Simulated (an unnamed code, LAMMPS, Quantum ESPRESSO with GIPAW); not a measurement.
# Melt-quench, DFT and GIPAW on a model silicate glass, part 4 of 4

LAMMPS, the unnamed code and Quantum ESPRESSO with GIPAW; PBE.

So far. Step 3 (Field gradients): The largest coupling is 6.4 MHz, on O26 (bridging Si-O-Si).

## (8) A bad input

Level of this step: DFT, PBE, plane-wave PAW (pslibrary 1.0.0 recipes), scalar-relativistic, GIPAW shieldings (Quantum ESPRESSO with GIPAW).

Contents of scf.in:

```
&control
  calculation = 'scf'
  prefix = 'x'
  outdir = './tmp/'
  pseudo_dir = './'
/
&system
  ibrav = 0
  nat = 40
  ntyp = 3
  ecutwfc = 15
  ecutrho = 180
  nbnd = 128
  nosym = .true.
/
&electrons
  conv_thr = 1.0d-09
  mixing_beta = 0.7
  electron_maxstep = 100
/
ATOMIC_SPECIES
  Si 28.085 Si.pbe-n-kjpaw_psl.1.0.0-gipaw.UPF
  Ca 40.078 Ca.pbe-spn-kjpaw_psl.1.0.0-gipaw.UPF
  O 15.999 O.pbe-n-kjpaw_psl.1.0.0-gipaw.UPF
CELL_PARAMETERS angstrom
  7.98418576 0.27391812 0.17398093
  0.27391812 8.71330993 0.19246949
  0.17398093 0.19246949 8.20185054
ATOMIC_POSITIONS crystal
  Si 0.14365151 0.20471348 0.40341688
  Si 0.67769275 0.11507912 0.84757167
[... 32 atom lines left out ...]
  O 0.24077600 0.73791340 0.65697031
  O 0.39936333 0.73430809 0.94811002
  O 0.20780632 0.21606033 0.21044287
  O 0.81129585 0.46081739 0.66522636
  O 0.40127919 0.88569678 0.20416416
  O 0.67594351 0.58582381 0.38596887
K_POINTS crystal
  1
  0.25 0.25 0.25 1
```

Contents of nmr.in:

```
&inputgipaw
  job = 'nmr'
  prefix = 'x'
  tmp_dir = './tmp/'
  restart_mode = 'from_scratch'
  verbosity = 'low'
  q_gipaw = 0.01
  spline_ps = .true.
  conv_threshold = 1.0d-12
  use_nmr_macroscopic_shape = .false.
  pawproj(1) = .true.
  pawproj(2) = .true.
  pawproj(3) = .true.
/
```

The run is started by

```console
mpirun -np 4 gipaw.x -in nmr.in > nmr.out
```

Log:

```text
[banner, memory and clock lines left out]
[a note of our patched build left out]

     Parallelizing q-star over 1 images

     IMPORTANT: XC functional enforced from input :
     Exchange-correlation= PBE
                           (   1   4   3   4   0   0   0)
     Any further DFT definition will be discarded
     Please, verify this is what you really want

     Check: negative core charge=   -0.000018

     negative rho (up, down):  9.611E-02 0.000E+00
[...]
projs nearly linearly dependent: l=0  n1,n2= 1, 2  s=  0.99170024
[...]
alpha_pv=     85.1153 eV

     spline_ps is .false., expect some extrapolation errors

     q-space interpolation up to    18.00 Rydberg

     GIPAW job: nmr
     NMR macroscopic correction: no
[...]
Computing the magnetic susceptibility     isolve=0    ethr=  0.1000E-11
     Starting from scratch
     k-point #    1 of     1      pool #  1

     End of magnetic susceptibility calculation

     f-sum rule (1st term):
          -247.3379          0.3921          1.2166
             0.3750       -247.3644          0.9125
             1.2206          0.9067       -247.6497

     f-sum rule (2nd term):
            -3.5432          0.0157         -0.0080
             0.0157         -3.5582         -0.0036
            -0.0078         -0.0034         -3.5341

     f-sum rule (should be  -271.3434):
          -250.8811          0.4078          1.2085
             0.3907       -250.9227          0.9090
             1.2127          0.9033       -251.1838

[... susceptibilities left out ...]
     Contributions to the NMR chemical shifts: -------------------------------

     Macroscopic shape contribution in ppm:                    0.00
             0.0000          0.0000          0.0000
             0.0000          0.0000          0.0000
             0.0000          0.0000          0.0000

     Core contribution in ppm:

     Atom  1  Si  pos: (  0.159334  0.237865  0.422131)  core sigma:         837.79
     Atom  2  Si  pos: (  0.699532  0.169130  0.887487)  core sigma:         837.79
[...]
Atom  9  Ca  pos: (  0.139014  0.686726  0.482259)  core sigma:        1265.05
     Atom 10  Ca  pos: (  0.491593  0.169768  0.183689)  core sigma:        1265.05
[...]
Atom 17  O   pos: (  0.162734  0.418341  0.513138)  core sigma:         271.07
     Atom 18  O   pos: (  0.870851  0.712770  0.986991)  core sigma:         271.07
[...]
Bare contribution in ppm:

     Atom  1  Si  pos: (  0.159334  0.237865  0.422131)  bare sigma:         -33.73
[...]
Atom  2  Si  pos: (  0.699532  0.169130  0.887487)  bare sigma:         -33.94
[...]
Atom  9  Ca  pos: (  0.139014  0.686726  0.482259)  bare sigma:          74.08
[...]
O      22    anisotropy:    -57.04    eta:    0.8379
[...]
Atom 23  O   pos: (  0.500071  0.177947  0.907677)  Total sigma:         325.56
[...]
O      23    anisotropy:    -46.85    eta:    0.3839
[...]
Atom 24  O   pos: (  0.199938  0.750436  0.216064)  Total sigma:         323.69
[...]
O      24    anisotropy:    -49.10    eta:    0.5714
[...]
Atom 25  O   pos: (  0.778884  0.113601  0.702370)  Total sigma:         325.05
[...]
O      25    anisotropy:    -33.09    eta:    0.2030
[...]
Atom 26  O   pos: (  0.779692  0.348772  0.955456)  Total sigma:         326.14
[...]
O      26    anisotropy:     30.88    eta:    0.6272
[...]
Atom 27  O   pos: (  0.182340  1.047202  1.045672)  Total sigma:         328.93
[...]
O      27    anisotropy:    -38.77    eta:    0.1785
[...]
Atom 28  O   pos: (  0.705025  1.123235  0.409642)  Total sigma:         321.30
[...]
O      28    anisotropy:     23.92    eta:    0.1595
[...]
Atom 29  O   pos: (  0.408450  0.550226  0.849740)  Total sigma:         327.09
[...]
O      29    anisotropy:    -43.47    eta:    0.5833
[...]
Atom 30  O   pos: (  0.526157  0.472484  0.217949)  Total sigma:         330.18
[...]
O      30    anisotropy:    -34.32    eta:    0.6048
[...]
Atom 31  O   pos: (  0.280794  0.119815  0.536148)  Total sigma:         315.52
[...]
O      31    anisotropy:    -42.24    eta:    0.7637
[...]
Atom 32  O   pos: (  0.867947  0.445267  0.233822)  Total sigma:         330.95
[...]
O      32    anisotropy:   -138.56    eta:    0.6822
[...]
Atom 33  O   pos: (  0.602274  0.798396  0.710863)  Total sigma:         315.76
[...]
O      33    anisotropy:    -32.22    eta:    0.2933
[...]
Atom 34  O   pos: (  0.812443  1.116948  1.039674)  Total sigma:         308.00
[...]
O      34    anisotropy:    -41.16    eta:    0.2130
[...]
Atom 35  O   pos: (  0.280177  0.828714  0.697340)  Total sigma:         310.76
[...]
O      35    anisotropy:     27.67    eta:    0.6321
[...]
Atom 36  O   pos: (  0.444848  0.837231  0.999536)  Total sigma:         324.24
[...]
O      36    anisotropy:     12.59    eta:    0.5716
[...]
Atom 37  O   pos: (  0.219623  0.247789  0.225730)  Total sigma:         324.37
[...]
O      37    anisotropy:    -48.50    eta:    0.4370
[...]
Atom 38  O   pos: (  0.840907  0.546318  0.711562)  Total sigma:         325.05
[...]
Atom 39  O   pos: (  0.435754  0.984455  0.239627)  Total sigma:         327.97
[...]
O      39    anisotropy:    -31.12    eta:    0.5915
[...]
Atom 40  O   pos: (  0.703871  0.671262  0.424992)  Total sigma:         323.76
[...]
O      40    anisotropy:    -23.41    eta:    0.0541
[...]
```

The run ends without an error, but the fault (a cutoff far too low) moves σ_iso of O18 by +255.7 ppm. Its numbers are not to be used.

## (9) Beside measured glasses

The compositions differ from the model's, so these are comparisons of like units and no test of the model as a whole.

```csv
nucleus,unit,quantity,"model, mean",atoms,measured,in,source
29Si,Q1,δ_iso,-86.4 ppm,2,-75 ppm,CaO–SiO2−(P2O5) glasses,"“Local structures of mesoporous bioactive glasses and their surface alterations in vitro: inferences from solid-state nuclear magnetic resonance” (2012; pmc:3270387), quoting earlier work"
29Si,Q3,δ_iso,-87.7 ppm,2,-90 ppm,CaO–SiO2−(P2O5) glasses,"“Local structures of mesoporous bioactive glasses and their surface alterations in vitro: inferences from solid-state nuclear magnetic resonance” (2012; pmc:3270387), quoting earlier work"
29Si,Q2,δ_iso,-87.8 ppm,4,-83 ppm,CaO–SiO2−(P2O5) glasses,"“Local structures of mesoporous bioactive glasses and their surface alterations in vitro: inferences from solid-state nuclear magnetic resonance” (2012; pmc:3270387), quoting earlier work"
```

## (10) Outcome

- non-bridging anions per network cation: 2.00
- 29Si in Q1: 2 atoms, mean δ_iso -86.4 ppm
- 29Si in Q3: 2 atoms, mean δ_iso -87.7 ppm
- 29Si in Q2: 4 atoms, mean δ_iso -87.8 ppm
- 17O, non-bridging Si-O: 16 atoms, mean σ_iso 92.5 ppm, mean P_Q 3.22 MHz
- 17O, bridging Si-O-Si: 8 atoms, mean σ_iso 167.1 ppm, mean P_Q 5.61 MHz
- 43Ca, Ca with 4 neighbours: 1 atom, mean σ_iso 1001 ppm, mean P_Q 4.81 MHz
- 43Ca, Ca with 6 neighbours: 3 atoms, mean σ_iso 1051 ppm, mean P_Q 3.62 MHz
- 43Ca, Ca with 5 neighbours: 3 atoms, mean σ_iso 1057 ppm, mean P_Q 5.28 MHz
- 43Ca, Ca with 7 neighbours: 1 atom, mean σ_iso 1069 ppm, mean P_Q 4.51 MHz

The 40 atoms fall into 9 classes of surroundings; 29Si covers δ_iso -91.7 to -82.8 ppm over Q1, Q3 and Q2. The mean 29Si shift doesn't fall clearly at every step from Q1 to Q3 here (-1.4 and +0.1 ppm per bridge), as the usual order would have it; the classes hold few atoms. Non-bridging oxygens have smaller couplings than bridging ones (mean P_Q 3.2 against 5.6 MHz), as their bonds to the modifiers are more ionic. The 43Ca classes overlap, and bond length explains only part of their spread (correlation with the shift (read from the shieldings) -0.70 over 8 atoms). The cell grew by 4.4 % in volume. With cutoff 45 Ry the shieldings of Ca move most, by 5.4 ppm r.m.s. Of the shifts compared, 29Si in Q1 lies farthest from the measured value, by 11.4 ppm, and 29Si in Q3 nearest, by 2.3 ppm. The shares of structural units belong to this one small cell, cooled at 50 K/ps, and are not those of a real glass; strain and the lack of motion tend to raise C_Q of tetrahedral and modifier sites. In tests on four oxide crystals this set-up gave field gradients 4 to 9 % above those of a second PAW code at oxygen, and 6 % below at Al in corundum. Semilocal functionals place the empty d states of Ca too low, which deshields neighbouring O and F too much. The response used a single k-point, (¼, ¼, ¼). In tests on three oxide cells of about 25 atoms that left errors of 1 to 3.5 ppm on Si and Al, under 1 ppm on B, Li and H and 5 to 12 ppm on O (r.m.s., against a shifted 2×2×2 mesh); other nuclei were not tested. Spans missed by up to 10 ppm on Si and Al and by tens of ppm on O, so none are given for anions.

[Banner, clock, file and message-heading lines were taken out of the pw.x and gipaw.x logs.]

[Logs are printed without paths, hosts, clocks, repeated set-up lines and the standing remarks that a program may print on its own settings, such as how far it seeks lower states.]

[Hosts, paths, dates, database ids (printed as entryN), source tags and the programs' standing remarks are cut or masked in the printed files.]

[Where a shifted k mesh is named, it is that of the shielding runs; field gradients and relaxations by the unnamed code can have run on the unshifted mesh.]

[This study's Quantum ESPRESSO runs used a patched development version (8.0dev).]
